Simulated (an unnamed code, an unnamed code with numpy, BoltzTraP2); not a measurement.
# InSe: electron mobility, acoustic against temperature, fitted and tested on a withheld row

System: InSe, 2 In and 2 Se in the cell, space group C2/m. Cell as run: a = 6.224, b = 6.224, c = 4.564 Å, angles 109.4, 109.4, 38.6°, 4 atoms. From the study “What limits the mobility in InSe”.

Method: DFT PBEsol, scalar-relativistic, plane waves, PAW (unnamed code). Settings shared by all rows: cutoff 420 eV. The relaxation-time mobilities include in-scattering, computed again from the inputs after a first pass without it. The continuum model cannot tell whether a carrier traps itself on a few atoms, as holes do in many halides and oxides. Two models stand side by side: the polaron model dresses the carrier and counts polar modes alone, while the relaxation-time model keeps the bare mass and adds acoustic and impurity scattering, so their mobilities need not agree. Hellwarth's formula also reads low where kT is well under the phonon energy, by about 3kT/2ħω. These are closed-form models on parabolic, isotropic bands, good for trends.

Models at n = N_ionised = 1e16 cm^-3; no intervalley or optical deformation scattering.

The table, with one value held back:

```
temperature (K)  electron mobility, acoustic (cm²/Vs)
            100                                 28400
            150                                 15400
            200                                 10000
            300                                     ?
            400                                  3550
            500                                  2540
            700                                  1530
```

Q: Fit the rows given and predict the electron mobility, acoustic at temperature = 300 K.

**Law.** Phonon-limited mobilities often follow a power of the temperature over a limited range, a straight line of ln μ against ln T. Only rows from 200 K up are used. In symbols, ln μ = c0 + c1 ln T, with electron mobility, acoustic in cm²/Vs.

**Fit.** Least squares on 4 rows: the means are 6.01388 for ln T and 8.13947 for ln μ; the sums about the means are Sxx = 0.841449 and Sxy = -1.26043. So c1 = Sxy/Sxx = -1.4979 and c0 = 8.13947 − c1 × 6.01388 = 17.148.

```
temperature (K)    ln T    ln μ  computed      fit  computed − fit
            200  5.2983  9.2103     10000  10013.4           -13.4
            400  5.9915  8.1747      3550   3545.1             4.9
            500  6.2146  7.8399      2540   2538.0             2.0
            700  6.5511  7.3330      1530   1533.2            -3.2
```

The exponent is c1 = -1.5, so μ goes as T^-1.5 over this range. This recovers the T^(−3/2) law that the deformation-potential formula has built in.

**Prediction.** At temperature = 300 K, ln T = 5.7038, the fit gives ln μ = 8.6043, so the law predicts 5454.9 cm²/Vs. The computed value is 5460 cm²/Vs, 5.1 above the prediction (0.1 % of it). The row lies between fitted rows, so this is an interpolation.

Measured cost of this study's runs, whether or not they are used above (PBEsol, InSe, 4 atoms), all on 2 threads of Intel Xeon Platinum 8488C (Sapphire Rapids), shared host:

| program | run | k-mesh | cutoff | dense mesh | runs | wall time |
| --- | --- | --- | --- | --- | --- | --- |
| unnamed code | SCF | 6×6×4 | 420 eV | – | 1 | 3.1 s |
| unnamed code | cell relaxation | 6×6×6 | 420 eV | – | 1 | 24 s |
| unnamed code | cell relaxation | 8×8×6 | 420 eV | – | 2 | 33 to 68 s each |
| unnamed code | SCF, dense-mesh levels and bands, from a saved state | 8×8×6 | 420 eV | 10×10×10 | 1 | 21 s |
| unnamed code | SCF and states at listed k-points, from a saved state | 8×8×6 | 420 eV | – | 3 | 9 to 18 s each |
| BoltzTraP2 | BoltzTraP2 interpolation and integration | – | – | 10×10×10 | 2 | 4.3 to 4.9 s each |
| unnamed code | relaxation of atoms and states at listed k-points | 6×6×6 | 420 eV | – | 8 | 20 to 28 s each |
| unnamed code | SCF | 6×6×6 | 420 eV | – | 1 | 10 s |
| unnamed code | DFPT phonons | 8×8×6 | 420 eV | – | 1 | 8 min |
| unnamed code | SCF | 8×8×6 | 1170.1 eV | – | 1 | 34 s |
| unnamed code | SCF, dense-mesh levels and bands, from a saved state | 8×8×6 | 1170.1 eV | 10×10×10 | 1 | 1.7 min |
| unnamed code | SCF and states at listed k-points, from a saved state | 8×8×6 | 1170.1 eV | – | 3 | 41 to 96 s each |

[Launcher and loader lines and one remark on files are left out of these logs.]

[Logs are printed without paths, hosts, clocks, repeated set-up lines and the standing remarks that a program may print on its own settings, such as how far it seeks lower states.]

[Hosts, paths, dates, database ids (printed as entryN), source tags and the programs' standing remarks are cut or masked in the printed files.]
